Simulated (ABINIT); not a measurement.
# What self-consistency adds to GW gaps

Aim: the change of gap from eigenvalue and quasiparticle self-consistency over a set of crystals.

Gaps and energies not marked as measured are computed: ABINIT 10.8.3, plane waves, norm-conserving files.

The database entry behind the starting cell differs from later determinations by our own check (0.1 to 0.3 % short, probably kX units), so it need not match the best structure at ambient conditions.

## 1. Method

Loops that did not settle are left out of this table. Each loop was run until the gap settled to 0.01 to 0.02 eV. evGW0 updates the levels in G alone, evGW those in G and W, QSGW levels and orbitals. Where a scheme ran at other bands or cutoff, its change from its own G0W0 step is added to the G0W0 column.

One of the inputs, for MgS (F-43m):

```
acell 3*1.0 Angstrom
rprim 
  -0.000000000000 2.833120046800 2.833120046800
  2.833120046800 -0.000000000000 2.833120046800
  2.833120046800 2.833120046800 -0.000000000000
ntypat 2
znucl 12 16
natom 2
typat 1 2
xred 
  0.000000000000 0.000000000000 0.000000000000
  0.750000000000 0.750000000000 0.750000000000
pp_dirpath "pseudos"
pseudos "Mg.upf, S.upf"
ecut 38
ngkpt 4 4 4
nshiftk 1
shiftk 0 0 0
kptopt 1
chksymbreak 0
istwfk *1
occopt 1
irdwfk 1
optdriver 4
nband 26
gwcalctyp 0
ecutsigx 38
symsigma 1
nkptgw 1
kptgw 
  0.0000000000 0.0000000000 0.0000000000
bdgw 
  6 12
ecuteps 3.2
irdscr 1
ppmodel 1
indata_prefix "in"
outdata_prefix "out"
tmpdata_prefix "tmp"
```

## 2. The crystals

| crystal | space group | atoms | Å³/atom | start | mesh | bands | screening cutoff (eV) |
| --- | --- | --- | --- | --- | --- | --- | --- |
| MgS (F-43m) | F-43m | 2 | 22.7 | LDA | 4×4×4 | 26 | 87.1 |
| PbF2 (Fluorocronite) | Fm-3m | 3 | 17.4 | LDA | 4×4×4 | 57 | 108.8 |
| TlBr (Pm-3m) | Pm-3m | 2 | 31.5 | PBE | 2×2×2 | 44 | 87.1 |
| CsPbI2Br (P4/mmm) | P4/mmm | 5 | 48.5 | PBE | 2×2×2 | 273 | 106.1 |
| KCl (Pm-3m) | Pm-3m | 2 | 28.3 | LDA | 4×4×4 | 50 | 108.8 |
| LiF (Griceite) | Fm-3m | 2 | 8.2 | LDA | 6×6×6 | 17 | 108.8 |
| Ca2Si (Fm-3m) | Fm-3m | 3 | 30.7 | LDA | 2×2×2 | 49 | 87.1 |

## 3. Gaps on the mesh

In eV.

| crystal | start | G0W0 | evGW0 | evGW | QSGW |
| --- | --- | --- | --- | --- | --- |
| MgS (F-43m) | 3.17 | 4.89 | - | - | 5.83 |
| PbF2 (Fluorocronite) | 4.28 | 6.56 | 6.86 | 7.50 | 7.62 |
| TlBr (Pm-3m) | 1.86 | 2.98 | 3.20 | - | 3.31 |
| CsPbI2Br (P4/mmm) | 1.48 | 2.55 | 2.71 | 3.01 | 2.90 |
| KCl (Pm-3m) | 4.36 | 7.35 | 7.81 | 8.61 | 8.57 |
| LiF (Griceite) | 8.86 | 13.65 | 14.33 | 15.57 | 15.63 |
| Ca2Si (Fm-3m) | 0.51 | 1.03 | - | - | 1.04 |

## 4. Differences

| treatment | crystals | mean change from G0W0 (eV) | least | most | mean change (% of the gap) |
| --- | --- | --- | --- | --- | --- |
| evGW0 | 5 | +0.36 | +0.16 | +0.69 | +6 |
| evGW | 4 | +1.15 | +0.46 | +1.92 | +16 |
| QSGW | 7 | +0.84 | +0.01 | +1.99 | +13 |

## 5. Outcome

| Quantity | Value |
| --- | --- |
| crystals | 7 |
| nearest to G0W0 | evGW0, +0.36 eV on average |
| farthest from G0W0 | evGW, +1.15 eV on average |

What this shows: Against G0W0 the mean changes are +0.36 eV (evGW0), +1.15 eV (evGW) and +0.84 eV (QSGW). Updating W usually weakens the screening, since the gap it sees is wider. Relative to its gap, MgS (F-43m) responds most to QSGW: +0.94 eV on 4.89 eV. For evGW0 the change grows with the gap (correlation 0.98). For QSGW the change grows with the gap (correlation 0.98). Vertex terms are left out. In the updated screening the q = 0 part is built from Kohn-Sham bands under a rigid shift, the other q from the quasiparticle levels. For CsPbI2Br, PbF2 and TlBr: the many-body steps are scalar-relativistic: spin-orbit coupling is not in them. For CsPbI2Br, PbF2 and TlBr: where an edge is built on 6p states of lead, bismuth or thallium, scalar-relativistic gaps usually stand too wide, by a few tenths to over one eV.

Measured cost of this study's runs, whether or not they are used above (ABINIT), on shared hosts:

| run | level | formula | atoms | k-mesh | cutoff | bands | screening cutoff | frequencies | hardware | runs | wall time |
| --- | --- | --- | --- | --- | --- | --- | --- | --- | --- | --- | --- |
| SCF | LDA | various | 2 to 3 | 6×6×6 | 30 Ha to 38 Ha | – | – | – | 4 MPI ranks of Arm Neoverse V1 | 5 | 8.5 to 18 s each |
| states at fixed density | LDA | various | 2 to 3 | 2×2×2 to 4×4×4 | 30 Ha to 38 Ha | 30 to 89 | – | – | 4 MPI ranks of Arm Neoverse V1 | 5 | 5.5 to 21 s each |
| screening | LDA | various | 2 to 3 | 2×2×2 to 4×4×4 | 30 Ha to 38 Ha | 26 to 81 | 3.2 Ha to 4.8 Ha | plasmon pole | 4 MPI ranks of Arm Neoverse V1 | 5 | 3.7 to 28 s each |
| G0W0 self-energy | LDA | various | 2 to 3 | 2×2×2 to 4×4×4 | 30 Ha to 38 Ha | 26 to 81 | 3.2 Ha to 4.8 Ha | plasmon pole | 4 MPI ranks of Arm Neoverse V1 | 5 | 2.5 to 10 s each |
| QSGW self-energy, one cycle | LDA | Ca2Si; PbF2; MgS | 2 to 3 | 2×2×2 to 4×4×4 | 30 Ha to 38 Ha | 26 to 57 | 3.2 Ha to 4 Ha | plasmon pole | 4 MPI ranks of Arm Neoverse V1 | 21 | 7.3 s to 2.2 min each |
| screening, one cycle | LDA | various | 2 to 3 | 2×2×2 to 4×4×4 | 30 Ha to 38 Ha | 26 to 81 | 3.2 Ha to 4.8 Ha | plasmon pole | 4 MPI ranks of Arm Neoverse V1 | 50 | 2.4 to 23 s each |
| SCF | LDA | LiF; KCl | 2 | 6×6×6 to 8×8×8 | 32 Ha to 36 Ha | – | – | – | 4 MPI ranks of Arm Neoverse V2 | 3 | 3.3 to 6.9 s each |
| bands | LDA | LiF; KCl | 2 | – | 32 Ha to 36 Ha | – | – | – | 4 MPI ranks of Arm Neoverse V2 | 3 | 2.9 to 11 s each |
| states at fixed density | LDA | LiF; KCl | 2 | 4×4×4 to 6×6×6 | 32 Ha to 36 Ha | 21 to 54 | – | – | 4 MPI ranks of Arm Neoverse V2 | 3 | 2.3 to 12 s each |
| screening | LDA | LiF; KCl | 2 | 4×4×4 to 6×6×6 | 32 Ha to 36 Ha | 17 to 50 | 4 Ha to 4.8 Ha | plasmon pole | 4 MPI ranks of Arm Neoverse V2 | 3 | 2.9 to 6.8 s each |
| G0W0 self-energy | LDA | LiF; KCl | 2 | 4×4×4 to 6×6×6 | 32 Ha to 36 Ha | 17 to 50 | 4 Ha to 4.8 Ha | plasmon pole | 4 MPI ranks of Arm Neoverse V2 | 3 | 1.7 to 4 s each |
| evGW0 self-energy, one cycle | LDA | LiF | 2 | 6×6×6 | 36 Ha | 24 | 4.8 Ha | plasmon pole | 4 MPI ranks of Arm Neoverse V2 | 3 | 23 s each |
| screening, one cycle | LDA | LiF; KCl | 2 | 4×4×4 to 6×6×6 | 32 Ha to 36 Ha | 17 to 50 | 4 Ha to 4.8 Ha | plasmon pole | 4 MPI ranks of Arm Neoverse V2 | 29 | 1.6 to 6.3 s each |
| evGW self-energy, one cycle | LDA | LiF | 2 | 6×6×6 | 36 Ha | 24 | 4.8 Ha | plasmon pole | 4 MPI ranks of Arm Neoverse V2 | 4 | 23 s each |
| QSGW self-energy, one cycle | LDA | LiF; KCl | 2 | 4×4×4 to 6×6×6 | 32 Ha to 36 Ha | 17 to 50 | 4 Ha | plasmon pole | 4 MPI ranks of Arm Neoverse V2 | 13 | 32 to 56 s each |
| bands | LDA | KCl; PbF2; MgS | 2 to 3 | – | 32 Ha to 38 Ha | – | – | – | 4 MPI ranks of Arm Neoverse V1 | 4 | 13 to 23 s each |
| evGW0 self-energy, one cycle | LDA | KCl; PbF2 | 2 to 3 | 4×4×4 | 32 Ha to 36 Ha | 76 to 81 | 4.8 Ha | plasmon pole | 4 MPI ranks of Arm Neoverse V1 | 7 | 69 s to 1.8 min each |
| evGW self-energy, one cycle | LDA | KCl; PbF2 | 2 to 3 | 4×4×4 | 32 Ha to 36 Ha | 76 to 81 | 4.8 Ha | plasmon pole | 4 MPI ranks of Arm Neoverse V1 | 7 | 69 s to 1.7 min each |
| SCF | PBE | CsPbI2Br | 5 | 4×4×4 | 34 Ha | – | – | – | 4 MPI ranks of Intel Xeon Platinum 8375C at 2.90GHz (Ice Lake) | 1 | 5.4 min |
| bands | PBE | CsPbI2Br | 5 | – | 34 Ha | – | – | – | 4 MPI ranks of Intel Xeon Platinum 8375C at 2.90GHz (Ice Lake) | 1 | 4.7 min |
| states at fixed density | PBE | CsPbI2Br | 5 | 2×2×2 | 34 Ha | 162 | – | – | 4 MPI ranks of Intel Xeon Platinum 8375C at 2.90GHz (Ice Lake) | 1 | 5.7 min |
| screening | PBE | CsPbI2Br | 5 | 2×2×2 | 34 Ha | 148 | 3.2 Ha | plasmon pole | 4 MPI ranks of Intel Xeon Platinum 8375C at 2.90GHz (Ice Lake) | 1 | 3.4 min |
| G0W0 self-energy | PBE | CsPbI2Br | 5 | 2×2×2 | 34 Ha | 148 | 3.2 Ha | plasmon pole | 4 MPI ranks of Intel Xeon Platinum 8375C at 2.90GHz (Ice Lake) | 1 | 26 s |
| QSGW self-energy, one cycle | PBE | CsPbI2Br | 5 | 2×2×2 | 34 Ha | 148 | 3.2 Ha | plasmon pole | 4 MPI ranks of Intel Xeon Platinum 8375C at 2.90GHz (Ice Lake) | 6 | 3.4 to 3.6 min each |
| screening, one cycle | PBE | CsPbI2Br | 5 | 2×2×2 | 34 Ha | 148 | 3.2 Ha | plasmon pole | 4 MPI ranks of Intel Xeon Platinum 8375C at 2.90GHz (Ice Lake) | 10 | 73 s to 2.2 min each |
| SCF | PBE | CsPbI2Br | 5 | 4×4×4 | 34 Ha | – | – | – | 8 MPI ranks of AMD EPYC 9R45 (Zen 5) | 1 | 2.8 min |
| bands | PBE | CsPbI2Br | 5 | – | 34 Ha | – | – | – | 8 MPI ranks of AMD EPYC 9R45 (Zen 5) | 1 | 4.4 min |
| states at fixed density | PBE | CsPbI2Br | 5 | 2×2×2 | 34 Ha | 299 | – | – | 8 MPI ranks of AMD EPYC 9R45 (Zen 5) | 1 | 5.2 min |
| screening | PBE | CsPbI2Br | 5 | 2×2×2 | 34 Ha | 273 | 3.9 Ha | plasmon pole | 8 MPI ranks of AMD EPYC 9R45 (Zen 5) | 1 | 2.6 min |
| G0W0 self-energy | PBE | CsPbI2Br | 5 | 2×2×2 | 34 Ha | 273 | 3.9 Ha | plasmon pole | 8 MPI ranks of AMD EPYC 9R45 (Zen 5) | 1 | 27 s |
| evGW0 self-energy, one cycle | PBE | CsPbI2Br | 5 | 2×2×2 | 34 Ha | 273 | 3.9 Ha | plasmon pole | 8 MPI ranks of AMD EPYC 9R45 (Zen 5) | 3 | 5.6 to 5.9 min each |
| screening, one cycle | PBE | CsPbI2Br | 5 | 2×2×2 | 34 Ha | 273 | 3.9 Ha | plasmon pole | 8 MPI ranks of AMD EPYC 9R45 (Zen 5) | 6 | 50 s to 1.7 min each |
| evGW self-energy, one cycle | PBE | CsPbI2Br | 5 | 2×2×2 | 34 Ha | 273 | 3.9 Ha | plasmon pole | 8 MPI ranks of AMD EPYC 9R45 (Zen 5) | 3 | 5.5 to 5.9 min each |
| SCF | PBE | TlBr | 2 | 6×6×6 | 34 Ha | – | – | – | 4 MPI ranks of Arm Neoverse V1 | 1 | 19 s |
| bands | PBE | TlBr | 2 | – | 34 Ha | – | – | – | 4 MPI ranks of Arm Neoverse V1 | 1 | 23 s |
| states at fixed density | PBE | TlBr | 2 | 4×4×4 | 34 Ha | 129 | – | – | 4 MPI ranks of Arm Neoverse V1 | 1 | 2.3 min |
| screening | PBE | TlBr | 2 | 4×4×4 | 34 Ha | 121 | 5 Ha | plasmon pole | 4 MPI ranks of Arm Neoverse V1 | 1 | 67 s |
| G0W0 self-energy | PBE | TlBr | 2 | 4×4×4 | 34 Ha | 121 | 5 Ha | plasmon pole | 4 MPI ranks of Arm Neoverse V1 | 1 | 19 s |
| QSGW self-energy, one cycle | PBE | TlBr | 2 | 4×4×4 | 34 Ha | 121 | 5 Ha | plasmon pole | 4 MPI ranks of Arm Neoverse V1 | 8 | 8.8 to 10 min each |
| screening, one cycle | PBE | TlBr | 2 | 4×4×4 | 34 Ha | 121 | 5 Ha | plasmon pole | 4 MPI ranks of Arm Neoverse V1 | 14 | 13 to 73 s each |
| SCF | PBE | TlBr | 2 | 6×6×6 | 34 Ha | – | – | – | 8 MPI ranks of Intel Xeon Platinum 8259CL at 2.50GHz (Skylake/Cascade Lake) | 1 | 19 s |
| bands | PBE | TlBr | 2 | – | 34 Ha | – | – | – | 8 MPI ranks of Intel Xeon Platinum 8259CL at 2.50GHz (Skylake/Cascade Lake) | 1 | 21 s |
| states at fixed density | PBE | TlBr | 2 | 4×4×4 | 34 Ha | 192 | – | – | 8 MPI ranks of Intel Xeon Platinum 8259CL at 2.50GHz (Skylake/Cascade Lake) | 1 | 1.7 min |
| screening | PBE | TlBr | 2 | 4×4×4 | 34 Ha | 184 | 6 Ha | plasmon pole | 8 MPI ranks of Intel Xeon Platinum 8259CL at 2.50GHz (Skylake/Cascade Lake) | 1 | 86 s |
| G0W0 self-energy | PBE | TlBr | 2 | 4×4×4 | 34 Ha | 184 | 6 Ha | plasmon pole | 8 MPI ranks of Intel Xeon Platinum 8259CL at 2.50GHz (Skylake/Cascade Lake) | 1 | 24 s |
| evGW0 self-energy, one cycle | PBE | TlBr | 2 | 4×4×4 | 34 Ha | 184 | 6 Ha | plasmon pole | 8 MPI ranks of Intel Xeon Platinum 8259CL at 2.50GHz (Skylake/Cascade Lake) | 4 | 11 min each |
| screening, one cycle | PBE | TlBr | 2 | 4×4×4 | 34 Ha | 184 | 6 Ha | plasmon pole | 8 MPI ranks of Intel Xeon Platinum 8259CL at 2.50GHz (Skylake/Cascade Lake) | 2 | 14 to 72 s each |
| evGW self-energy, one cycle | PBE | TlBr | 2 | 4×4×4 | 34 Ha | 184 | 6 Ha | plasmon pole | 8 MPI ranks of Intel Xeon Platinum 8259CL at 2.50GHz (Skylake/Cascade Lake) | 1 | 10 min |
| SCF | PBE | TlBr | 2 | 6×6×6 | 34 Ha | – | – | – | 4 MPI ranks of Intel Xeon Platinum 8488C (Sapphire Rapids) | 1 | 19 s |
| bands | PBE | TlBr | 2 | – | 34 Ha | – | – | – | 4 MPI ranks of Intel Xeon Platinum 8488C (Sapphire Rapids) | 1 | 24 s |
| states at fixed density | PBE | TlBr | 2 | 2×2×2 | 34 Ha | 48 | – | – | 4 MPI ranks of Intel Xeon Platinum 8488C (Sapphire Rapids) | 1 | 7.6 s |
| screening | PBE | TlBr | 2 | 2×2×2 | 34 Ha | 44 | 3.2 Ha | plasmon pole | 4 MPI ranks of Intel Xeon Platinum 8488C (Sapphire Rapids) | 1 | 4.4 s |
| G0W0 self-energy | PBE | TlBr | 2 | 2×2×2 | 34 Ha | 44 | 3.2 Ha | plasmon pole | 4 MPI ranks of Intel Xeon Platinum 8488C (Sapphire Rapids) | 1 | 4 s |
| QSGW self-energy, one cycle | PBE | TlBr | 2 | 2×2×2 | 34 Ha | 44 | 3.2 Ha | plasmon pole | 4 MPI ranks of Intel Xeon Platinum 8488C (Sapphire Rapids) | 7 | 8.2 to 10 s each |
| screening, one cycle | PBE | TlBr | 2 | 2×2×2 | 34 Ha | 44 | 3.2 Ha | plasmon pole | 4 MPI ranks of Intel Xeon Platinum 8488C (Sapphire Rapids) | 12 | 3 to 4.7 s each |

Each time is that of one step. Some steps read the files of earlier runs, which need not all be listed here.

[Logs are printed without paths, hosts, clocks, repeated set-up lines and the standing remarks that a program may print on its own settings, such as how far it seeks lower states.]

[Left out beforehand: crystals with runaway screening, known faults of the files or negative or very small gaps, and measured values struck by readers.]

[Hosts, paths, dates, database ids (printed as entryN), source tags and the programs' standing remarks are cut or masked in the printed files.]
